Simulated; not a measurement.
# V_O in AcClO (P4/nmm), charge 0

One charge state (0) of a vacancy in AcClO (P4/nmm), run in a cell of 48 host atoms with 1 O taken out.

Main program and level: unnamed code; plane-wave PAW DFT, PBEsol and HSE06; relaxation and single points of a defect supercell.

This is a report of a sequence of runs, with most program output left out.

## Step 1: The structure

The cell holds 47 atoms: 16 Ac, 16 Cl and 15 O. Its edges and angles: a = 8.418 Å, b = 8.418 Å, c = 14.076 Å, α = 90.0°, β = 90.0°, γ = 90.0°. It derives from AcClO (space group P4/nmm). Nearest the centre at fractional (0.500, 0.500, 0.500): Ac25 at 2.45 Å, Ac37 at 2.45 Å, Ac44 at 2.45 Å, Ac20 at 2.45 Å, O36 at 2.98 Å, O47 at 2.98 Å, O12 at 2.98 Å, O24 at 2.98 Å.

Coordinates:

```xyz
47
Lattice="8.4178 0.0000 0.0000 0.0000 8.4178 0.0000 0.0000 0.0000 14.0759" Properties=species:S:1:pos:R:3 pbc="T T T"
Ac    0.0000    2.1044    5.7742
Ac    2.1044    0.0000    1.2638
Cl    2.1044    0.0000    4.4442
Cl    0.0000    2.1044    2.5938
O     0.0000    0.0000    0.0000
O     2.1044    2.1044    0.0000
Ac    0.0000    2.1044   12.8121
Ac    2.1044    0.0000    8.3017
Cl    2.1044    0.0000   11.4822
Cl    0.0000    2.1044    9.6317
O     0.0000    0.0000    7.0380
O     2.1044    2.1044    7.0380
Ac    0.0000    6.3133    5.7742
Ac    2.1044    4.2089    1.2638
Cl    2.1044    4.2089    4.4442
Cl    0.0000    6.3133    2.5938
O     0.0000    4.2089    0.0000
O     2.1044    6.3133    0.0000
Ac    0.0000    6.3133   12.8121
Ac    2.1044    4.2089    8.3017
Cl    2.1044    4.2089   11.4822
Cl    0.0000    6.3133    9.6317
O     0.0000    4.2089    7.0380
O     2.1044    6.3133    7.0380
Ac    4.2089    2.1044    5.7742
Ac    6.3133    0.0000    1.2638
Cl    6.3133    0.0000    4.4442
Cl    4.2089    2.1044    2.5938
O     4.2089    0.0000    0.0000
O     6.3133    2.1044    0.0000
Ac    4.2089    2.1044   12.8121
Ac    6.3133    0.0000    8.3017
Cl    6.3133    0.0000   11.4822
Cl    4.2089    2.1044    9.6317
O     4.2089    0.0000    7.0380
O     6.3133    2.1044    7.0380
Ac    4.2089    6.3133    5.7742
Ac    6.3133    4.2089    1.2638
Cl    6.3133    4.2089    4.4442
Cl    4.2089    6.3133    2.5938
O     4.2089    4.2089    0.0000
O     6.3133    6.3133    0.0000
Ac    4.2089    6.3133   12.8121
Ac    6.3133    4.2089    8.3017
Cl    6.3133    4.2089   11.4822
Cl    4.2089    6.3133    9.6317
O     6.3133    6.3133    7.0380
```

The host's dielectric constants go in as inputs: (4.22, 4.22, 4.09) for the electrons alone, (15.22, 15.22, 10.58) with the ions, computed on the host (DFPT, PBEsol).

The cell's shortest repeat is 8.4 Å.

## Step 2: Relaxation, PBEsol

Each atom starts 0.05 Å or so off its site in a random direction: a symmetric start keeps its symmetry, and would miss off-centre moves and Jahn–Teller distortions. Forces are taken at one point at (¼, ¼, ¼).

File q0.relax/input.yaml:

```yaml
crystal:
  lattice:
    - [4.20889852, 0.0, 0.0]
    - [0.0, 4.20889852, 0.0]
    - [0.0, 0.0, 7.03795424]
  atoms:
    - { symbol: Ac, position: [0.0, 0.5, 0.820434] }
    - { symbol: Ac, position: [0.5, 0.0, 0.179566] }
    - { symbol: Cl, position: [0.5, 0.0, 0.631462] }
    - { symbol: Cl, position: [0.0, 0.5, 0.368538] }
    - { symbol: O, position: [0.0, 0.0, 0.0] }
    - { symbol: O, position: [0.5, 0.5, 0.0] }
  supercell: [2, 2, 2]
  defects: [{ vacancy: 46 }]
basis:
  ecutwfc: 420
  xc_grid: 2
hamiltonian:
  xc: pbesol
  pseudopotentials:
    kind: paw
    paw: { Cl: "soft_1/Cl.paw", O: "soft_1/O.paw" }
    xc_functional: pbe
kpoints:
  mp_grid: { grid: [1, 1, 1], shift: [0.25, 0.25, 0.25] }
scf:
  occupations: { method: fixed }
  max_iter: 80
output:
  forces: true
  charged_corrections:
    epsilon: [4.22, 4.22, 4.09]
    static_epsilon: [15.22, 15.22, 10.58]
    defect_position: [0.5, 0.5, 0.5]
relax:
  f_tol: 0.02
  max_steps: 60
  random_displacement: { amplitude: 0.05, seed: 856 }
checkpoint:
  write: "../q0.relax.run"
  compress: false
  write_wavefunctions: true
  write_every: 100000
```

The run is started by

```
> dft run input.yaml --threads 4 --pin off --max-ram 17899MiB --backend cpu --events-out ev --progress --plain --runs-dir out
```

Elapsed: 1.7 min, on 4 threads of Arm Neoverse V1, shared host; peak memory 2.7 GiB.

The steps of the relaxation:

```
step  energy less that of the first step (eV)  largest force component (eV/Å)
   1                                   0.0000                          0.9428
   2                                  -0.1309                          1.1485
   3                                  -0.5381                          0.0582
   4                                  -0.5388                          0.0368
   5                                  -0.5401                          0.0157
```

The atoms that moved most (Å, from the sites as typed, ahead of the random displacement, the mean shift of all atoms taken out):

```
atom      dx      dy      dz  length
Ac25   0.002  -0.048  -0.030   0.056
Ac20  -0.047   0.002   0.030   0.056
Ac37  -0.003   0.047  -0.030   0.056
Ac44   0.047  -0.002   0.030   0.056
Cl27   0.048   0.008  -0.001   0.049
 Cl3  -0.048  -0.009  -0.001   0.049
Cl10  -0.007  -0.046   0.001   0.047
Cl22   0.007   0.046   0.001   0.046
```

The largest force component ends at 0.0157 eV/Å, within the tolerance of 0.02 eV/Å. The energy fell by 0.54 eV, counted from the randomly displaced start.

Neighbours of the ideal centre at the end:

```
atom  distance (Å)
Ac44         2.506
Ac37         2.506
Ac25         2.514
Ac20         2.518
 O47         2.949
 O36         2.955
 O24         2.959
 O12         2.965
```

## Step 3: Levels and charges at this geometry

The relaxed structure is kept and the sampling changed to a 2×2×2 shifted mesh. This run also reports how far each state near the gap is spread.

The sampling is now a 2×2×2 shifted mesh.

File q0.semi/input.yaml:

```yaml
crystal:
  checkpoint: "../q0.relax.run"
  host: checkpoint
basis:
  ecutwfc: 420
  xc_grid: 2
hamiltonian:
  xc: pbesol
  pseudopotentials:
    kind: paw
    paw: { Cl: "soft_1/Cl.paw", O: "soft_1/O.paw" }
    xc_functional: pbe
kpoints:
  mp_grid: { grid: [2, 2, 2], shift: [0.5, 0.5, 0.5] }
scf:
  occupations: { method: fixed }
  max_iter: 80
output:
  forces: true
  charged_corrections:
    epsilon: [4.22, 4.22, 4.09]
    static_epsilon: [15.22, 15.22, 10.58]
    defect_position: [0.5, 0.5, 0.5]
  eigenvalues: true
  eigenstates: { localisation: true }
  populations: true
checkpoint:
  read: "../q0.relax.run"
  write: "../q0.semi.run"
  compress: false
  write_wavefunctions: false
  write_every: 100000
```

Run time: 2 min. Hardware: 4 threads; peak memory 6.1 GiB.

Under PBEsol at a 2×2×2 shifted mesh the largest force component on this structure is 0.02 eV/Å.

From eigenstates.tsv, first k-point; energies on the run's zero. The participation number counts the atoms that a state is spread over, of 47; bands count from 0.

```
spin  band  energy (eV)  occupation  participation  largest share on  share
both   263        9.143        2.00           21.5               O11   0.11
both   264        9.154        2.00           18.1               O11   0.13
both   265        9.196        2.00           10.9               O47   0.15
both   266        9.242        2.00           15.9               O41   0.11
both   267        9.246        2.00           10.1               O17   0.13
both   268       12.812        2.00            8.5              Ac20   0.17
both   269       14.135        0.00           39.8              Ac19   0.03
both   270       14.400        0.00           26.8              Ac20   0.08
both   271       14.707        0.00           27.6              Ac25   0.08
both   272       14.802        0.00           28.1              Ac25   0.08
both   273       14.810        0.00           21.9              Ac20   0.10
```

Under PBEsol at the first k-point of a 2×2×2 shifted mesh, the highest filled state is spread over 9 of 47 atoms, and the lowest empty one, 1.32 eV above it, is spread over 40 of 47 atoms.

Löwdin populations of the atoms near the centre, and their excess over far atoms of the same element, which can also hold differences between inequivalent host sites (the log counts sites from 0):

```
atom  distance from the centre (Å)  electrons  excess
Ac44                          2.51     20.587   0.123
Ac37                          2.51     20.588   0.124
Ac25                          2.51     20.587   0.124
Ac20                          2.52     20.587   0.123
 O47                          2.95      6.393   0.003
 O36                          2.95      6.393   0.003
 O24                          2.96      6.393   0.003
 O12                          2.96      6.393   0.003
```

## Step 4: Single point on the relaxed structure, HSE06

Exact exchange opens the gap and lessens the self-interaction that spreads bound carriers; this run is a single point, since a relaxation would cost many times more. This run also reports how far each state near the gap is spread.

The sampling is now one point at (¼, ¼, ¼).

File q0.hyb/input.yaml:

```yaml
crystal:
  checkpoint: "../q0.relax.run"
  host: checkpoint
basis:
  ecutwfc: 420
  xc_grid: 2
hamiltonian:
  xc: hse06
  pseudopotentials:
    kind: paw
    paw: { Cl: "soft_1/Cl.paw", O: "soft_1/O.paw" }
kpoints:
  mp_grid: { grid: [1, 1, 1], shift: [0.25, 0.25, 0.25] }
scf:
  occupations: { method: fixed }
  max_iter: 80
output:
  forces: true
  charged_corrections:
    epsilon: [4.22, 4.22, 4.09]
    static_epsilon: [15.22, 15.22, 10.58]
    defect_position: [0.5, 0.5, 0.5]
  eigenvalues: true
  eigenstates: { localisation: true }
  populations: true
checkpoint:
  read: "../q0.relax.run"
  write: "../q0.hyb.run"
  compress: false
  write_wavefunctions: false
  write_every: 100000
```

Elapsed: 18 min, on 4 threads; peak memory 7.5 GiB.

Under HSE06 at one point at (¼, ¼, ¼) the largest force component on this structure is 0.14 eV/Å, so it isn't at rest in these settings.

Under HSE06 at one point at (¼, ¼, ¼), the highest filled state is spread over 8 of 47 atoms, and the lowest empty one, 2.05 eV above it, is spread over 40 of 47 atoms.

## Step 5: Results

| Property | Result |
| --- | --- |
| charge | 0 |
| total moment | none, the run has no spin polarisation |
| energy gained in the first finished relaxation of this state as set up | 0.54 eV, from the randomly displaced start |
| largest displacement from the ideal sites (PBEsol) | 0.06 Å |
| atoms nearest to the centre (PBEsol) | Ac 2.51, Ac 2.51, Ac 2.51, Ac 2.52, O 2.95, O 2.95, O 2.96, O 2.96 Å |
| highest filled state at the first k-point (PBEsol, 2×2×2 shifted mesh) | spread over 9 of 47 atoms |
| lowest empty state at the first k-point (PBEsol, 2×2×2 shifted mesh) | 1.32 eV above it, spread over 40 of 47 atoms |
| highest filled state at the first k-point (HSE06, one point at (¼, ¼, ¼)) | spread over 8 of 47 atoms |
| lowest empty state at the first k-point (HSE06, one point at (¼, ¼, ¼)) | 2.05 eV above it, spread over 40 of 47 atoms |

What this shows: At charge 0 the cell relaxes by 0.54 eV from its start (a figure that depends in part on that start) in its first finished relaxation; after the last one (PBEsol) atoms stand up to 0.06 Å from the ideal sites; at the first k-point (PBEsol, 2×2×2 shifted mesh) the highest filled state is spread over 9 of 47 atoms and the lowest empty one lies 1.32 eV above it. The energy fell by 0.540 eV from the randomly displaced start; against the sites as typed, Ac25 ends farthest off, by 0.06 Å, once the mean shift is taken out. What this leaves open (PBEsol results): the images are only 8.4 Å apart; PBEsol makes the gap too small and tends to spread out bound carriers; spin–orbit coupling, which can matter with heavy atoms, is left out.

[Logs are printed without paths, hosts, clocks, repeated set-up lines and the standing remarks that a program may print on its own settings, such as how far it seeks lower states.]

[Hosts, paths, dates, database ids (printed as entryN), source tags and the programs' standing remarks are cut or masked in the printed files.]

[A defect's name tells the site on which it was built; relaxed atoms can leave that site.]

[For some hosts the program warned that the k-mesh of the response run may be too coarse for force constants and the static dielectric constant; such warnings are not shown here.]
